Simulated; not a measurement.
# Bands by layer and vacuum level of the (110) face of CsCl-type AlRu (12-atom slab)

Aim: the bands that angle-resolved photoemission would see on the (110) face of CsCl-type AlRu (12-atom slab), and the vacuum level.

Calculated with an electronic-structure code; DFT, PBEsol, plane-wave PAW, scalar-relativistic; PAW set soft_1.

## (1) The starting structure

The cell holds 12 atoms: 6 Al and 6 Ru. Its edges and angles: a = 2.992 Å, b = 4.231 Å, c = 26.577 Å, α = 90.0°, β = 90.0°, γ = 90.0°. It derives from AlRu. How the cell was made: stoichiometric; both faces alike; atoms in the cell: 12. Regions: L1, 2 atoms (1 Ru and 1 Al); L2, 2 atoms (1 Ru and 1 Al); L3, 2 atoms (1 Al and 1 Ru); mid, 2 atoms (1 Al and 1 Ru); rest, 4 atoms (2 Al and 2 Ru). Vacuum lies along c.

## (2) Relaxing the atoms

The cut or typed positions aren't at rest, and spectra shift with geometry, so the relaxation comes first. 4 atoms are held to stand for the bulk.

Input file input.yaml:

```yaml
crystal:
  lattice:
    - [2.9916, 0.0, 0.0]
    - [0.0, 4.2307612932, 0.0]
    - [0.0, 0.0, 26.576903233]
  atoms:
    - { symbol: Al, position: [1.0, 0.0, 0.698986751] }
    - { symbol: Ru, position: [0.5, 0.5, 0.698986751] }
    - { symbol: Al, position: [1.0, 0.5, 0.61939205] }
    - { symbol: Ru, position: [0.5, 0.0, 0.61939205] }
    - { symbol: Al, position: [1.0, 0.0, 0.53979735] }
    - { symbol: Ru, position: [0.5, 0.5, 0.53979735] }
    - { symbol: Al, position: [1.0, 0.5, 0.46020265] }
    - { symbol: Ru, position: [0.5, 0.0, 0.46020265] }
    - { symbol: Al, position: [1.0, 0.0, 0.38060795] }
    - { symbol: Ru, position: [0.5, 0.5, 0.38060795] }
    - { symbol: Al, position: [1.0, 0.5, 0.301013249] }
    - { symbol: Ru, position: [0.5, 0.0, 0.301013249] }
kpoints:
  mp_grid: { grid: [10, 8, 1] }
scf:
  occupations: { method: fermi_dirac, width: 0.05 }
  n_extra_bands: 11
hamiltonian:
  xc: pbesol
  pseudopotentials: { kind: paw, paw: { folder: soft_1 }, xc_functional: pbe }
output:
  forces: true
  write_potential: true
  volumetric_format: []
relax:
  f_tol: 0.03
  max_steps: 45
  constraints: [{ sites: [4, 5, 6, 7] }]
```

Launch:

```console
$ dft run input.yaml --threads 4 --pin off --max-ram 11264MiB --backend cpu --events-out ev --progress --plain --runs-dir out
```

Numbers of over 12 decimals in the logs are rounded to 6 here.

Log:

```text
scf.n_extra_bands = 11 over 57 filled bands (N_el = 114.0): the run solves 68 bands
Engine: dft, aarch64-unknown-linux-gnu
Pseudopotentials: kind: paw
Pseudopotential: Al, paw, valence charge 3, recommended cutoff 420 eV (normal), soft_1/Al.paw
Pseudopotential: Ru, paw, valence charge 16, recommended cutoff 420 eV (normal), soft_1/Ru.paw
Functional definition: PBEsol
  exchange = pbesol_x
  correlation = pbesol_c
Crystal: 12 atoms, lattice volume = 336.377 Å³
Basis set: ecut = 420 eV, 6511 PW (Γ), exchange–correlation on 40×60×360 points (8 copies of the dense FFT grid, shifted against one another)
Bands: 68, of which v1, the nominal top of the filled ones, is band 57 counted from 1 (56 counted from 0)
Symmetry: 8 space group operations
Space group: Pmma (ITA 51), of the structure as read, at distance tolerance 7.0e-5 Å
k-points: 30 of 80
Non-local potential: Al, projectors of the file, l = 0: 2, l = 1: 2, l = 2: 1
Non-local potential: Ru, projectors of the file, l = 0: 3, l = 1: 2, l = 2: 2, l = 3: 1
PAW form: soft (Blöchl's): semilocal exchange-correlation on the pseudo side does not see the compensation charge
PAW frozen core: Al, regenerated for the run's functional, and the local potential with it (the file was generated under x = pbe(κ = 0.804, μ = 0.219515), c = pbe(β = 0.066725))
PAW frozen core: Ru, regenerated for the run's functional, and the local potential with it (the file was generated under x = pbe(κ = 0.804, μ = 0.219515), c = pbe(β = 0.066725))
PAW one-centre angular grid: Al, 110 points (default); XC on 64 Gauss nodes
PAW one-centre angular grid: Ru, 590 points (default); XC on 64 Gauss nodes
Initial density: superposition of atomic densities (neutral atoms: chi_scale 0, normalization atom)
Initial wavefunctions: pseudopotential atomic-orbital guess
Functional: x = pbesol(κ = 0.804, μ = 0.123457), c = pbesol(β = 0.046)
SCF iter   1: F=—  HF=-38056.697800 eV  |F-HF|=—  |Δ(HF+E_count)|=         —  Δρ=7.41e-2  dr2=7.13e1  ethr=3.10e-3  ⟨swp⟩=10.2  Hψ=9956  notcnv=0  defer=4
preconditioner: auto → LDOS  [metal: Δε(μ)=0.032 eV  Ē_g=5.437 eV  σ=0.050 eV  W_gap=0.16  n_scr=62 (ndim 8)  ℏωp=16.4 eV  f_vac=0.450  D(μ)=10.27/eV (n_scr^D=66)  β→1.0]
SCF iter   2: F=—  HF=-38054.234679 eV  |F-HF|=—  |Δ(HF+E_count)|=    2.46e0  Δρ=6.88e-2  dr2=2.00e1  ethr=3.10e-3  ⟨swp⟩=4.2  Hψ=5567  notcnv=0  defer=66
SCF iter   3: F=—  HF=-38050.312489 eV  |F-HF|=—  |Δ(HF+E_count)|=    3.92e0  Δρ=1.34e-2  dr2=3.15e0  ethr=3.10e-3  ⟨swp⟩=3.5  Hψ=5004  notcnv=0  defer=54
SCF iter   4: F=—  HF=-38050.098602 eV  |F-HF|=—  |Δ(HF+E_count)|=   2.14e-1  Δρ=3.70e-3  dr2=1.38e-1  ethr=2.77e-3  ⟨swp⟩=2.1  Hψ=2965  notcnv=0  defer=60
SCF iter   5: F=—  HF=-38050.078092 eV  |F-HF|=—  |Δ(HF+E_count)|=   2.05e-2  Δρ=1.16e-3  dr2=9.77e-3  ethr=1.21e-4  ⟨swp⟩=2.5  Hψ=3607  notcnv=0  defer=60
SCF iter   6: F=—  HF=-38050.078680 eV  |F-HF|=—  |Δ(HF+E_count)|=   5.87e-4  Δρ=5.01e-4  dr2=2.34e-3  ethr=8.57e-6  ⟨swp⟩=2.7  Hψ=3456  notcnv=0  defer=60
SCF iter   7: F=—  HF=-38050.078620 eV  |F-HF|=—  |Δ(HF+E_count)|=   5.94e-5  Δρ=1.80e-4  dr2=2.30e-4  ethr=2.05e-6  ⟨swp⟩=2.2  Hψ=2760  notcnv=0  defer=60
SCF iter   8: F=—  HF=-38050.078623 eV  |F-HF|=—  |Δ(HF+E_count)|=   2.94e-6  Δρ=6.28e-5  dr2=3.64e-5  ethr=2.02e-7  ⟨swp⟩=2.1  Hψ=2945  notcnv=0  defer=60
SCF iter   9: F=-38050.078632 eV  HF=-38050.078631 eV  |F-HF|=7.86e-7  |Δ(HF+E_count)|=   7.67e-6  Δρ=1.54e-5  dr2=1.43e-6  ethr=1.97e-8  ⟨swp⟩=12.7  Hψ=18675  notcnv=0
SCF 1 converged in 9 iterations: F = -38050.078632 eV  dr2 = 1.43e-6
  greatest PAW one-centre occupation: 1.000 electrons in one spin orbital (limit 2), on the Ru atom at site 7 (counted from 0), in its partial waves of l = 0
relax step   1: F+E_penalty+E_count = -38050.07863169 eV  Δ(F+E_penalty+E_count) = +0.000e0 eV  max|allowed force component| = 3.220e-1 eV/Å  Δτ_max = 0.0000 Å  (9 SCF iters, dr2 threshold 2.25e-5 eV, accepted)
Initial density: handed on by an earlier stage of this run
Initial wavefunctions: those handed on with the density
iter 1 solved again at ethr=7.03e-4 eV; its pass at ethr=3.10e-3 eV (dr2=8.01e-1 eV) is discarded
SCF iter   1: F=—  HF=-38050.141030 eV  |F-HF|=—  |Δ(HF+E_count)|=         —  Δρ=6.73e-3  dr2=7.84e-1  ethr=7.03e-4  ⟨swp⟩=1.4  Hψ=7090  notcnv=0  defer=56
preconditioner: auto → LDOS  [metal: Δε(μ)=0.014 eV  Ē_g=5.072 eV  σ=0.050 eV  W_gap=0.07  n_scr=62 (ndim 8)  ℏωp=16.4 eV  f_vac=0.463  D(μ)=11.21/eV (n_scr^D=76)  β→1.0]
SCF iter   2: F=—  HF=-38050.114437 eV  |F-HF|=—  |Δ(HF+E_count)|=   2.66e-2  Δρ=2.68e-3  dr2=4.12e-2  ethr=6.88e-4  ⟨swp⟩=2.2  Hψ=2829  notcnv=0  defer=56
SCF iter   3: F=—  HF=-38050.112087 eV  |F-HF|=—  |Δ(HF+E_count)|=   2.35e-3  Δρ=1.88e-3  dr2=2.97e-2  ethr=3.61e-5  ⟨swp⟩=2.9  Hψ=4322  notcnv=0  defer=56
SCF iter   4: F=—  HF=-38050.106112 eV  |F-HF|=—  |Δ(HF+E_count)|=   5.98e-3  Δρ=3.75e-4  dr2=9.08e-4  ethr=2.60e-5  ⟨swp⟩=2.3  Hψ=3423  notcnv=0  defer=56
SCF iter   5: F=—  HF=-38050.105976 eV  |F-HF|=—  |Δ(HF+E_count)|=   1.35e-4  Δρ=1.27e-4  dr2=1.60e-4  ethr=7.97e-7  ⟨swp⟩=2.6  Hψ=3359  notcnv=0  defer=57
SCF iter   6: F=—  HF=-38050.105972 eV  |F-HF|=—  |Δ(HF+E_count)|=   4.55e-6  Δρ=3.02e-5  dr2=7.90e-6  ethr=1.40e-7  ⟨swp⟩=2.2  Hψ=2812  notcnv=0  defer=57
SCF iter   7: F=-38050.105974 eV  HF=-38050.105973 eV  |F-HF|=9.72e-7  |Δ(HF+E_count)|=   1.58e-6  Δρ=1.13e-5  dr2=6.21e-7  ethr=5.69e-9  ⟨swp⟩=12.3  Hψ=18547  notcnv=0
SCF 2 converged in 7 iterations: F = -38050.105974 eV  dr2 = 6.21e-7
  greatest PAW one-centre occupation: 1.000 electrons in one spin orbital (limit 2), on the Ru atom at site 9 (counted from 0), in its partial waves of l = 0
relax step   2: F+E_penalty+E_count = -38050.10597432 eV  Δ(F+E_penalty+E_count) = -2.734e-2 eV  max|allowed force component| = 6.932e-2 eV/Å  Δτ_max = 0.0816 Å  (7 SCF iters, dr2 threshold 6.48e-6 eV, accepted)
SCF iter   1: F=—  HF=-38050.107659 eV  |F-HF|=—  |Δ(HF+E_count)|=         —  Δρ=8.84e-4  dr2=1.43e-2  ethr=1.06e-4  ⟨swp⟩=2.9  Hψ=3850  notcnv=0  defer=55
preconditioner: auto → LDOS  [metal: Δε(μ)=0.006 eV  Ē_g=5.037 eV  σ=0.050 eV  W_gap=0.03  n_scr=62 (ndim 8)  ℏωp=16.4 eV  f_vac=0.462  D(μ)=11.12/eV (n_scr^D=76)  β→1.0]
SCF iter   2: F=—  HF=-38050.107209 eV  |F-HF|=—  |Δ(HF+E_count)|=   4.50e-4  Δρ=3.01e-4  dr2=6.35e-4  ethr=1.25e-5  ⟨swp⟩=1.7  Hψ=2502  notcnv=0  defer=55
SCF iter   3: F=—  HF=-38050.107163 eV  |F-HF|=—  |Δ(HF+E_count)|=   4.57e-5  Δρ=2.16e-4  dr2=3.61e-4  ethr=5.57e-7  ⟨swp⟩=3.0  Hψ=4380  notcnv=0  defer=55
SCF iter   4: F=—  HF=-38050.107085 eV  |F-HF|=—  |Δ(HF+E_count)|=   7.75e-5  Δρ=3.86e-5  dr2=8.14e-6  ethr=3.17e-7  ⟨swp⟩=2.2  Hψ=2961  notcnv=0  defer=55
SCF iter   5: F=—  HF=-38050.107001 eV  |F-HF|=—  |Δ(HF+E_count)|=   8.45e-5  Δρ=1.19e-5  dr2=1.37e-6  ethr=7.14e-9  ⟨swp⟩=3.3  Hψ=4360  notcnv=0  defer=55
SCF iter   6: F=—  HF=-38050.107001 eV  |F-HF|=—  |Δ(HF+E_count)|=   4.33e-7  Δρ=4.18e-6  dr2=1.43e-7  ethr=1.20e-9  ⟨swp⟩=1.9  Hψ=2339  notcnv=0  defer=55
SCF iter   7: F=-38050.107001 eV  HF=-38050.107001 eV  |F-HF|=4.61e-8  |Δ(HF+E_count)|=   2.45e-8  Δρ=1.11e-6  dr2=5.41e-9  ethr=8.77e-11  ⟨swp⟩=10.5  Hψ=15625  notcnv=0
SCF 3 converged in 7 iterations: F = -38050.107001 eV  dr2 = 5.41e-9
relax step   3: F+E_penalty+E_count = -38050.10700138 eV  Δ(F+E_penalty+E_count) = -1.027e-3 eV  max|allowed force component| = 1.994e-2 eV/Å  Δτ_max = 0.0119 Å  (7 SCF iters, accepted)
NSCF: frozen V_eff on 30 k-points
the band table was solved once a step of the walk had ended and its energy, with any forces and stress, was formed, with the checks that follow a solve (11209 applications of the Hamiltonian). They found nothing against the state; the energy, forces and stress were not computed again (output.eigenvalues in the input reference)
WARN: The output density's exchange-correlation potential varies sharply where the density is thin. Do not read a vacuum level from v_tot or v_xc, or from such a field of the output density. On a cell that repeats whose density bears no net charge and no dipole along the vacuum's axis use v_es (v_loc + v_h of the components); under efield.dipole_correction with no amplitude use v_es + v_field, which holds any externa [...]
SCF converged after 7 iterations
Free energy (F): -38050.107001 eV
Harris-Foulkes:  -38050.107001 eV  (|F-HF|=4.61e-8)
Internal energy: -38050.015007 eV  (E = F + TS)
E sigma→0 (E₀):  -38050.061004 eV
Entropy (-TS):   -0.091994 eV (-7.666 meV/atom)
Fermi energy:    5.177689 eV
--- Per-component energies (eV) ---
  E_band       = -1958.612179
  E_kinetic    = 2919.460469
  E_local      = -127266.266283  (includes V_loc(G=0)·N_el)
  E_nonlocal   = 2568.319176
  E_hartree    = 61523.171636
  E_xc         = -1242.789387
  E_vxc        = -1467.865734  (∫ρ·V_xc dr)
  E_paw        = -23392.040825  (= ΣΔE_a)
  E_vpaw       = -1758.600440  (= ΣTr[D̂ρ^β])
  E_aug_tail   = 0.003871  (compensation charges beyond the density's cutoff)
  E_ewald      = 46838.491721
  E_core_change = 1.634615  (= ΣΔE_core)
  E_smearing   = -0.091994  (= −TS)
  E_closure    = -0.000000  (closes the sum)
  Σ components = -38050.107001   (vs F -38050.107001, Δ=0.00e0)
--- Forces (eV/Å), atoms counted from 1 ---
  atom   1  Al    -0.00000000     0.00000000    -0.00342616
  atom   2  Ru    -0.00000000     0.00000000    -0.00112477
  atom   3  Al     0.00000000     0.00000000     0.01993789
  atom   4  Ru    -0.00000000     0.00000000    -0.00873402
  atom   5  Al     0.00000000    -0.00000000    -0.10200449
  atom   6  Ru    -0.00000000    -0.00000000    -0.09714033
  atom   7  Al     0.00000000     0.00000000     0.10200449
  atom   8  Ru     0.00000000     0.00000000     0.09714033
  atom   9  Al    -0.00000000    -0.00000000    -0.01993789
  atom  10  Ru    -0.00000000    -0.00000000     0.00873402
  atom  11  Al     0.00000000    -0.00000000     0.00342616
  atom  12  Ru    -0.00000000    -0.00000000     0.00112477
  max |Σ_I F_I| component: 2.69e-17 eV/Å
--- Band table (eV; the first three rows and the last of 30) ---
  k-point 0: bands = [... 53 lower, 4.7638, 4.8582, 5.1242, 5.1460, 5.2068, 5.2719, 5.2861, 5.3053, ... 7 higher]
  k-point 1: bands = [... 53 lower, 4.7651, 4.9092, 5.0220, 5.0846, 5.2277, 5.3076, 5.3468, 5.3579, ... 7 higher]
  k-point 2: bands = [... 53 lower, 4.5433, 4.7947, 4.8995, 5.2248, 5.2474, 5.4211, 5.4302, 5.4800, ... 7 higher]
  k-point 29: bands = [... 53 lower, 4.5058, 4.8291, 4.8291, 5.3299, 5.3299, 5.8396, 5.8396, 6.4628, ... 7 higher]
--- Relaxed structure (3 steps of the walk, 3 accepted, 0 SCFs on fresh bases) ---
  F+E_penalty+E_count = -38050.10700138 eV   max|allowed force component| = 1.994e-2 eV/Å
  atoms:
    - { symbol: Al, position: [1.0, 0, 0.696978] }
    - { symbol: Ru, position: [0.5, 0.500000, 0.696365] }
    - { symbol: Al, position: [1.0, 0.500000, 0.618338] }
    - { symbol: Ru, position: [0.5, 0, 0.618130] }
    - { symbol: Al, position: [1.0, 0.0, 0.539797] }
    - { symbol: Ru, position: [0.5, 0.500000, 0.539797] }
    - { symbol: Al, position: [1.0, 0.500000, 0.460203] }
    - { symbol: Ru, position: [0.5, 0.0, 0.460203] }
    - { symbol: Al, position: [1.0, 0, 0.381662] }
    - { symbol: Ru, position: [0.5, 0.500000, 0.381870] }
    - { symbol: Al, position: [1.0, 0.500000, 0.303022] }
    - { symbol: Ru, position: [0.5, 0, 0.303635] }
```

It took 27 s on 4 threads of Arm Neoverse V2, shared host; peak memory 1.1 GiB; 1.7 min of CPU time.

Step by step:

```tsv
step	energy less that of the first step (eV)	largest force component (eV/Å)
1	0.0000	0.3220
2	-0.0273	0.0693
3	-0.0284	0.0199
```

The run keeps the 8 symmetry operations that it works with, so distortions that break them were not tested.

The atoms that moved most (Å):

```tsv
atom	dx	dy	dz	length
Ru2	0.000	0.000	-0.070	0.070
Ru12	0.000	0.000	0.070	0.070
Al11	0.000	0.000	0.053	0.053
Al1	0.000	0.000	-0.053	0.053
Ru10	0.000	0.000	0.034	0.034
Ru4	0.000	0.000	-0.034	0.034
Al9	0.000	0.000	0.028	0.028
Al3	0.000	0.000	-0.028	0.028
```

Numbers from this step:

| Property | Result |
| --- | --- |
| free energy | -38050.1070 eV |
| energy at zero smearing | -38050.0610 eV |
| smearing term TS | 0.09199 eV |
| Fermi energy | 5.178 eV |
| symmetry operations | 8 |
| work function, upper face | 4.791 eV |
| work function, lower face | 4.791 eV |

The relaxation ends 2.4 meV an atom lower, with a largest force component of 0.020 eV/Å on the free atoms.

(Continued in part 2 of 2.)

[Logs are printed without paths, hosts, clocks, repeated set-up lines and the standing remarks that a program may print on its own settings, such as how far it seeks lower states.]

[Hosts, paths, dates, database ids (printed as entryN), source tags and the programs' standing remarks are cut or masked in the printed files.]

[Maps of the electrostatic potential energy from the program leave out the sawtooth potential of an applied field or a dipole correction, so their vacuum need not be flat; work functions include it.]
